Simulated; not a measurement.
**BaNa2V2CoO8: which magnetic order is lowest**

A self-consistent run ends on one state, which hangs on the start. Several orders of BaNa2V2CoO8 are therefore started and their energies compared.

Method: PBEsol with U = 3.5 eV on Co d and U = 3.2 eV on V d; plane-wave spin-polarised DFT, collinear, default PAW files, self-consistent single point.

**1. The structure**

The structure is trigonal, space group P-3m1 (No. 164). Conventional cell: a = 5.549 Å, b = 5.549 Å, c = 7.074 Å, α = 90.00°, β = 90.00°, γ = 120.00°. Na has 10 O at 2.35 to 2.92 Å nearest. Ba has 12 O at 2.78 to 3.20 Å nearest. Nearest to V lie 4 O at 1.68 to 1.69 Å. Nearest to Co lie 6 O at 2.07 Å. Nearest to O lie 1 V at 1.68 Å and 1 Na at 2.35 Å and 3 Ba at 3.20 Å. Nearest to O lie 1 V at 1.69 Å and 1 Co at 2.07 Å and 3 Na at 2.78 to 2.92 Å and 1 Ba at 2.78 Å. Farther neighbours and most contacts between anions are not listed.

**2. Order 1, typed as ferro +++**

The first start has every moment pointing the same way.

File input.yaml:

```yaml
crystal:
  lattice:
    - [5.5489, 0.0, 0.0]
    - [-2.77445, 4.8054883631, 0.0]
    - [0.0, 0.0, 7.0741]
  atoms:
    - { symbol: Na, position: [0.6666666667, 0.3333333333, 0.6659] }
    - { symbol: Na, position: [0.3333333333, 0.6666666667, 0.3341] }
    - { symbol: Ba, position: [0.0, 0.0, 0.0] }
    - { symbol: V, position: [0.3333333333, 0.6666666667, 0.7642], spin: 2.0 }
    - { symbol: V, position: [0.6666666667, 0.3333333333, 0.2358], spin: 2.0 }
    - { symbol: Co, position: [0.0, 0.0, 0.5], spin: 3.0 }
    - { symbol: O, position: [0.6666666667, 0.3333333333, 0.9981] }
    - { symbol: O, position: [0.3333333333, 0.6666666667, 0.0019] }
    - { symbol: O, position: [0.338, 0.169, 0.3193] }
    - { symbol: O, position: [0.831, 0.169, 0.3193] }
    - { symbol: O, position: [0.831, 0.662, 0.3193] }
    - { symbol: O, position: [0.169, 0.338, 0.6807] }
    - { symbol: O, position: [0.169, 0.831, 0.6807] }
    - { symbol: O, position: [0.662, 0.831, 0.6807] }
magnetization:
  spin_polarized: true
kpoints:
  mp_grid: { grid: [6, 6, 4] }
hamiltonian:
  xc: pbesol
  hubbard:
    sites: [{ species: Co, l: d, u_eff: 3.5 }, { species: V, l: d, u_eff: 3.2 }]
    projectors: ortho-atomic
scf:
  occupations: { method: fermi_dirac, width: 0.1 }
checkpoint:
  write: ground.run
  compress: false
  write_wavefunctions: false
  write_every: 100000
```

Started as:

```sh
dft run input.yaml --threads 8 --pin off --max-ram 16384MiB --backend cpu --events-out ev --progress --plain --runs-dir out
```

Numbers of over 12 decimals in the logs are rounded to 6 here.

Log:

```text
Engine: dft, aarch64-unknown-linux-gnu
Pseudopotentials: kind: paw
Pseudopotential: Na, paw, valence charge 9, recommended cutoff 420 eV (normal), Na.paw
Pseudopotential: Ba, paw, valence charge 10, recommended cutoff 420 eV (normal), Ba.paw
Pseudopotential: V, paw, valence charge 13, recommended cutoff 420 eV (normal), V.paw
Pseudopotential: Co, paw, valence charge 17, recommended cutoff 420 eV (normal), Co.paw
Pseudopotential: O, paw, valence charge 6, recommended cutoff 420 eV (normal), O.paw
Functional definition: PBEsol
  exchange = pbesol_x
  correlation = pbesol_c
Crystal: 14 atoms, lattice volume = 188.632 Å³
Basis set: ecut = 420 eV, 3659 PW (Γ)
Bands: 77, of which v1, the nominal top of the filled ones, is band 60 counted from 1 (59 counted from 0)
Symmetry: 12 space group operations
Space group: P-3m1 (ITA 164), of the structure as read, at distance tolerance 5.7e-5 Å
Magnetic group: BNS 164.85 (UNI 1315), of the structure as read, at distance tolerance 5.7e-5 Å
k-points: 24 of 144
Non-local potential: Na, projectors of the file, l = 0: 3, l = 1: 2, l = 2: 1
Non-local potential: Ba, projectors of the file, l = 0: 3, l = 1: 2, l = 2: 2, l = 3: 2
Non-local potential: V, projectors of the file, l = 0: 3, l = 1: 2, l = 2: 3, l = 3: 1
Non-local potential: Co, projectors of the file, l = 0: 3, l = 1: 2, l = 2: 3, l = 3: 1
Non-local potential: O, projectors of the file, l = 0: 2, l = 1: 2, l = 2: 1
PAW form: soft (Blöchl's): semilocal exchange-correlation on the pseudo side does not see the compensation charge
PAW frozen core: Na, regenerated for the run's functional, and the local potential with it (the file was generated under x = pbe(κ = 0.804, μ = 0.219515), c = pbe(β = 0.066725))
PAW frozen core: Ba, regenerated for the run's functional, and the local potential with it (the file was generated under x = pbe(κ = 0.804, μ = 0.219515), c = pbe(β = 0.066725))
PAW frozen core: V, regenerated for the run's functional, and the local potential with it (the file was generated under x = pbe(κ = 0.804, μ = 0.219515), c = pbe(β = 0.066725))
PAW frozen core: Co, regenerated for the run's functional, and the local potential with it (the file was generated under x = pbe(κ = 0.804, μ = 0.219515), c = pbe(β = 0.066725))
PAW frozen core: O, regenerated for the run's functional, and the local potential with it (the file was generated under x = pbe(κ = 0.804, μ = 0.219515), c = pbe(β = 0.066725))
PAW one-centre angular grid: Na, 110 points (default); XC on 64 Gauss nodes
PAW one-centre angular grid: Ba, 194 points (default); XC on 64 Gauss nodes
PAW one-centre angular grid: V, 590 points (default); XC on 64 Gauss nodes
PAW one-centre angular grid: Co, 590 points (default); XC on 64 Gauss nodes
PAW one-centre angular grid: O, 110 points (default); XC on 64 Gauss nodes
Initial density: superposition of atomic densities (chi_scale 0.1, normalization cell, long waves kept (reshape's long-wave potential 0.02 eV rms))
Starting moments: Σ|m| = 7 μB on 3 of 14 sites
Initial wavefunctions: pseudopotential atomic-orbital guess
Functional: x = pbesol(κ = 0.804, μ = 0.123457), c = pbesol(β = 0.046)
SCF iter   1: F=—  HF=-24167.975610 eV  |F-HF|=—  |Δ(HF+E_count)|=         —  Δρ=1.15e-1 (↑5.86e-2 ↓1.15e-1)  dr2=3.13e1  dr2_m=5.26e0  M=2.717 μB ∫|m|=3.786 μB  β_m=0.30  ethr=3.10e-3  ⟨swp⟩=10.0  Hψ=16752  notcnv=0  defer=3
preconditioner: auto → Kerker (q_TF=auto, 2.527 Å⁻¹)  [metal: Δε(μ)=0.004 eV  Ē_g=13.723 eV  σ=0.100 eV  W_gap=0.01  n_scr=52 (ndim 8)  ℏωp=25.5 eV  f_vac=0.000  D(μ)=6.69/eV (n_scr^D=52)]
spin=Collinear: Kerker preconditioning applied to the charge; magnetization (m = ρ↑ − ρ↓) channel mixes plain (no charge-response kernel on spin).
SCF iter   2: F=—  HF=-24166.167481 eV  |F-HF|=—  |Δ(HF+E_count)|=    1.81e0  Δρ=4.94e-2 (↑4.03e-2 ↓4.94e-2)  dr2=4.05e0  dr2_m=2.27e0  M=3.002 μB ∫|m|=4.617 μB  β_m=0.30  ethr=3.10e-3  ⟨swp⟩=3.0  Hψ=7861  notcnv=0  defer=525
SCF iter   3: F=—  HF=-24166.321449 eV  |F-HF|=—  |Δ(HF+E_count)|=   1.54e-1  Δρ=3.46e-2 (↑3.14e-2 ↓3.46e-2)  dr2=2.23e0  dr2_m=1.36e0  M=3.000 μB ∫|m|=4.264 μB  β_m=0.30  ethr=3.10e-3  ⟨swp⟩=3.0  Hψ=5622  notcnv=0  defer=173
SCF iter   4: F=—  HF=-24166.362265 eV  |F-HF|=—  |Δ(HF+E_count)|=   4.08e-2  Δρ=2.35e-2 (↑2.35e-2 ↓2.31e-2)  dr2=4.39e-1  dr2_m=8.26e-1  M=3.000 μB ∫|m|=4.005 μB  β_m=0.30  ethr=1.87e-3  ⟨swp⟩=2.6  Hψ=7416  notcnv=0  defer=323
SCF iter   5: F=—  HF=-24166.530476 eV  |F-HF|=—  |Δ(HF+E_count)|=   1.68e-1  Δρ=1.93e-2 (↑1.85e-2 ↓1.93e-2)  dr2=2.53e-1  dr2_m=5.77e-1  M=3.000 μB ∫|m|=3.854 μB  β_m=0.30  ethr=3.69e-4  ⟨swp⟩=2.1  Hψ=7004  notcnv=0  defer=354
SCF iter   6: F=—  HF=-24166.710632 eV  |F-HF|=—  |Δ(HF+E_count)|=   1.80e-1  Δρ=1.61e-2 (↑1.50e-2 ↓1.61e-2)  dr2=1.97e-1  dr2_m=3.75e-1  M=3.000 μB ∫|m|=3.706 μB  β_m=0.30  ethr=2.13e-4  ⟨swp⟩=2.1  Hψ=7073  notcnv=0  defer=335
SCF iter   7: F=—  HF=-24166.798134 eV  |F-HF|=—  |Δ(HF+E_count)|=   8.75e-2  Δρ=1.19e-2 (↑1.19e-2 ↓1.12e-2)  dr2=3.25e-2  dr2_m=2.24e-1  M=3.000 μB ∫|m|=3.549 μB  β_m=0.30  ethr=1.66e-4  ⟨swp⟩=2.0  Hψ=6656  notcnv=0  defer=337
SCF iter   8: F=—  HF=-24166.871337 eV  |F-HF|=—  |Δ(HF+E_count)|=   7.32e-2  Δρ=9.63e-3 (↑9.63e-3 ↓9.07e-3)  dr2=2.35e-2  dr2_m=1.45e-1  M=3.000 μB ∫|m|=3.447 μB  β_m=0.30  ethr=2.73e-5  ⟨swp⟩=2.0  Hψ=7198  notcnv=0  defer=383
Mixer restart at iter 8: flushing history
spin-set hold released at iteration 8 (site moments contracting): the magnetisation degrees of freedom join the quasi-Newton model from the next iteration; the mixer history was flushed
SCF iter   9: F=—  HF=-24166.915832 eV  |F-HF|=—  |Δ(HF+E_count)|=   4.45e-2  Δρ=7.72e-3 (↑7.72e-3 ↓7.51e-3)  dr2=1.10e-2  dr2_m=9.86e-2  M=3.000 μB ∫|m|=3.375 μB  β_m=0.57  ethr=1.98e-5  ⟨swp⟩=1.5  Hψ=3977  notcnv=0  defer=383
[...]
SCF 1 converged in 20 iterations: F = -24167.007431 eV  dr2 = 9.45e-8
  greatest PAW one-centre occupation: 1.004 electrons in one spin orbital (limit 2), on the Co atom at site 5 (counted from 0), in its partial waves of l = 1
Symmetry: 4 space group operations
k-points: 47 of 144
Initial density: read from a saved state, or passed on in memory by an earlier SCF of this step, an earlier step, the calling program or the single point that the run made first
Starting moments: Σ|m| = 7 μB on 3 of 14 sites; this step starts from the density that it was given
[...]
preconditioner: auto → Resta (q_TF=auto, 2.527 Å⁻¹)  ε∞=4.4  [insulator: Δε(μ)=2.200 eV  Ē_g=13.938 eV  σ=0.100 eV  W_gap=1.00  n_scr=52 (ndim 8)  ℏωp=25.8 eV  f_vac=0.033  D(μ)=0.00/eV (n_scr^D=0)  ε∞_Penn≈4.4]
spin=Collinear: Resta preconditioning applied to the charge; magnetization (m = ρ↑ − ρ↓) channel mixes plain (no charge-response kernel on spin).
[...]
SCF iter   6: F=-24167.659001 eV  HF=-24167.659001 eV  |F-HF|=5.82e-9  |Δ(HF+E_count)|=   1.85e-8  Δρ=1.16e-6 (↑1.16e-6 ↓9.67e-7)  dr2=5.86e-9  dr2_m=1.26e-10  M=3.000 μB ∫|m|=3.065 μB  ethr=8.40e-11  ⟨swp⟩=2.0  Hψ=19629  notcnv=0
SCF iter   7: F=-24167.659001 eV  HF=-24167.659001 eV  |F-HF|=5.82e-9  |Δ(HF+E_count)|=    0.00e0  Δρ=1.16e-6 (↑1.16e-6 ↓9.67e-7)  dr2=5.87e-9  dr2_m=1.28e-10  M=3.000 μB ∫|m|=3.065 μB  ethr=4.92e-12  ⟨swp⟩=2.0  Hψ=21709  notcnv=0
SCF 2 converged in 7 iterations: F = -24167.659001 eV  dr2 = 5.87e-9
iter 1 solved again at ethr=3.68e-7 eV; its pass at ethr=3.10e-3 eV (dr2=4.38e-4 eV) is discarded
SCF iter   1: F=—  HF=-24167.658806 eV  |F-HF|=—  |Δ(HF+E_count)|=         —  Δρ=1.21e-6 (↑1.21e-6 ↓9.85e-7)  dr2=6.38e-9  dr2_m=1.36e-10  M=3.000 μB ∫|m|=3.065 μB  β_m=0.30  ethr=3.68e-7  ⟨swp⟩=3.6  Hψ=51165  notcnv=0
eigensolver tolerance schedule: the retry pair's looser diagonalisation over-reported the residual by 68610.73 of it (diagonalisation noise at an unbounded share of the residual, at the tolerance the schedule requests for it); recorded, not acted on — ethr = c·dr2/N_el stays at c = 1.0e-1
preconditioner: auto → Resta (q_TF=auto, 2.527 Å⁻¹)  ε∞=4.4  [insulator: Δε(μ)=2.440 eV  Ē_g=13.941 eV  σ=0.100 eV  W_gap=1.00  n_scr=52 (ndim 8)  ℏωp=25.8 eV  f_vac=0.033  D(μ)=0.00/eV (n_scr^D=0)  ε∞_Penn≈4.4]
spin=Collinear: Resta preconditioning applied to the charge; magnetization (m = ρ↑ − ρ↓) channel mixes plain (no charge-response kernel on spin).
SCF iter   2: F=—  HF=-24167.659001 eV  |F-HF|=—  |Δ(HF+E_count)|=   1.95e-4  Δρ=4.22e-7 (↑3.86e-7 ↓4.22e-7)  dr2=7.43e-10  dr2_m=8.85e-11  M=3.000 μB ∫|m|=3.065 μB  β_m=0.34  ethr=5.36e-12  ⟨swp⟩=9.4  Hψ=30902  notcnv=0
SCF iter   3: F=-24167.659001 eV  HF=-24167.659001 eV  |F-HF|=1.35e-10  |Δ(HF+E_count)|=  4.00e-11  Δρ=3.65e-7 (↑2.03e-7 ↓3.65e-7)  dr2=1.86e-10  dr2_m=6.86e-11  M=3.000 μB ∫|m|=3.065 μB  ethr=1.00e-12  ⟨swp⟩=1.9  Hψ=17640  notcnv=0
SCF 3 converged in 3 iterations: F = -24167.659001 eV  dr2 = 1.86e-10
Symmetry: 2 space group operations
k-points: 76 of 144
Initial wavefunctions: those read from a saved state, or passed on in memory by an earlier step or the calling program
iter 1 solved again at ethr=1.00e-12 eV; its pass at ethr=8.40e-7 eV (dr2=2.52e-10 eV) is discarded
SCF iter   1: F=—  HF=-24167.659001 eV  |F-HF|=—  |Δ(HF+E_count)|=         —  Δρ=3.93e-7 (↑2.49e-7 ↓3.93e-7)  dr2=2.50e-10  dr2_m=6.86e-11  M=3.000 μB ∫|m|=3.065 μB  ethr=1.00e-12  ⟨swp⟩=1.1  Hψ=52655  notcnv=0
spin=Collinear: Resta preconditioning applied to the charge; magnetization (m = ρ↑ − ρ↓) channel mixes plain (no charge-response kernel on spin).
SCF iter   2: F=—  HF=-24167.659002 eV  |F-HF|=—  |Δ(HF+E_count)|=   7.92e-8  Δρ=1.71e-5 (↑1.28e-5 ↓1.71e-5)  dr2=1.44e-6  dr2_m=2.44e-8  M=3.000 μB ∫|m|=3.065 μB  ethr=8.40e-7  ⟨swp⟩=1.0  Hψ=31602  notcnv=0
SCF iter   3: F=-24167.659001 eV  HF=-24167.659001 eV  |F-HF|=2.88e-8  |Δ(HF+E_count)|=   7.80e-8  Δρ=2.21e-6 (↑1.40e-6 ↓2.21e-6)  dr2=3.22e-8  dr2_m=8.69e-10  M=3.000 μB ∫|m|=3.065 μB  ethr=8.40e-11  ⟨swp⟩=2.4  Hψ=29001  notcnv=0
an SCF along what the orbitals of the run's state read of its open shells (or to have them read: on a GPU, or by another smearing), with 10 of the crystal's symmetry operations given up (76 k-points in place of 24), reached no lower state that the run goes on to. This is no proof of a minimum
SCF converged after 3 iterations
Stability not told: the lowest value that the SCF's own minimisation read on its close, 5.7e-2 (residual 1.2e-3), is positive but too near zero to vouch for directions that it does not look along: no lower mode is shown, and none is ruled out
Magnetization: 3.0000 μB (61.0000 up, 58.0000 down)
Absolute magnetization: 3.0633 μB (∫|ρ↑−ρ↓|, with the PAW one-centre terms)
Spin contamination: 0.0088 ħ² per cell (⟨S²⟩ above its minimum at these occupations)
Per-site moments (μB) at R_I (Å): [(-0.000137518, 0.96938160825), (-0.000137518, 0.969382), (0.000108403, 1.147625), (0.045136, 0.693624347625), (0.045136, 0.693624347625), (2.555847, 0.852612), (-0.00332245, 0.693624347625), (-0.00332245, 0.693624347625), (0.024228, 0.695577), (0.024228, 0.695577), (0.024382, 0.695577), (0.024382, 0.695577), (0.024228, 0.695577), (0.024228, 0.695577)]
Free energy (F): -24167.659001 eV
Harris-Foulkes:  -24167.659001 eV  (|F-HF|=1.35e-10)
Internal energy: -24167.658999 eV  (E = F + TS)
E sigma→0 (E₀):  -24167.659000 eV
Entropy (-TS):   -0.000002 eV (-0.000 meV/atom)
Fermi energy:    7.889149 eV
--- Per-component energies (eV) ---
  E_band       = -1455.018577
  E_kinetic    = 2926.462057
  E_local      = -13297.380090  (includes V_loc(G=0)·N_el)
  E_nonlocal   = 1043.533611
  E_hartree    = 5333.804778
  E_xc         = -1240.597695
  E_vxc        = -1513.305596  (∫ρ·V_xc dr)
  E_hubbard    = 7.811778  (on-site DFT+U / exact-exchange correction)
  E_vhub       = -7.969444  (the Hubbard potential's part of the band-sum identity)
  E_paw        = -10517.646234  (= ΣΔE_a)
  E_vpaw       = -1273.989110  (= ΣTr[D̂ρ^β])
  E_aug_tail   = 0.019877  (compensation charges beyond the density's cutoff)
  E_ewald      = -8424.697984
  E_core_change = 1.030901  (= ΣΔE_core)
  E_smearing   = -0.000002  (= −TS)
  E_closure    = -0.000000  (closes the sum)
  Σ components = -24167.659001   (vs F -24167.659001, Δ=0.00e0)
--- Band table (eV; the first three rows and the last of 94) ---
  k-point 0 ↑: bands = [... 56 lower, 5.6939, 5.6993, 5.8568, 6.0867, 6.0896, 10.1038, 10.1342, 10.1983, ... 13 higher]
  k-point 1 ↑: bands = [... 56 lower, 5.7035, 5.7296, 5.8534, 6.0893, 6.0937, 10.1172, 10.1452, 10.1940, ... 13 higher]
  k-point 2 ↑: bands = [... 56 lower, 5.7124, 5.7548, 5.8495, 6.0907, 6.0961, 10.1387, 10.1653, 10.1806, ... 13 higher]
  k-point 46 ↓: bands = [... 56 lower, 6.2659, 6.4262, 9.5018, 9.9647, 10.0553, 10.2406, 10.3613, 10.4463, ... 13 higher]
Occupation matrices written to <dir>
```

It took 3.2 min on 8 threads of Arm Neoverse V2, shared host; peak memory 5.5 GiB.

Site moment by atom:

```tsv
atom	site moment (μB)
Na1	0.00
Na2	0.00
Ba3	0.00
V4	0.05
V5	0.05
Co6	2.56
O7	0.00
O8	0.00
O9	0.02
O10	0.02
O11	0.02
O12	0.02
O13	0.02
O14	0.02
```

The run ends ferromagnetic, with moments up to 2.56 μB; some typed moments fell under 0.15 μB.

[end of part 1 of 2]

[Logs and program files are shortened in this print: banners, set-up blocks, solver, clock and traceback lines can be left out without a mark of their own.]

[Logs are printed without paths, hosts, clocks, repeated set-up lines and the standing remarks that a program may print on its own settings, such as how far it seeks lower states.]

[Hosts, paths, dates, database ids (printed as entryN), source tags and the programs' standing remarks are cut or masked in the printed files.]

[Where a cell is said to come from a database of computed structures, the database is the Materials Project.]
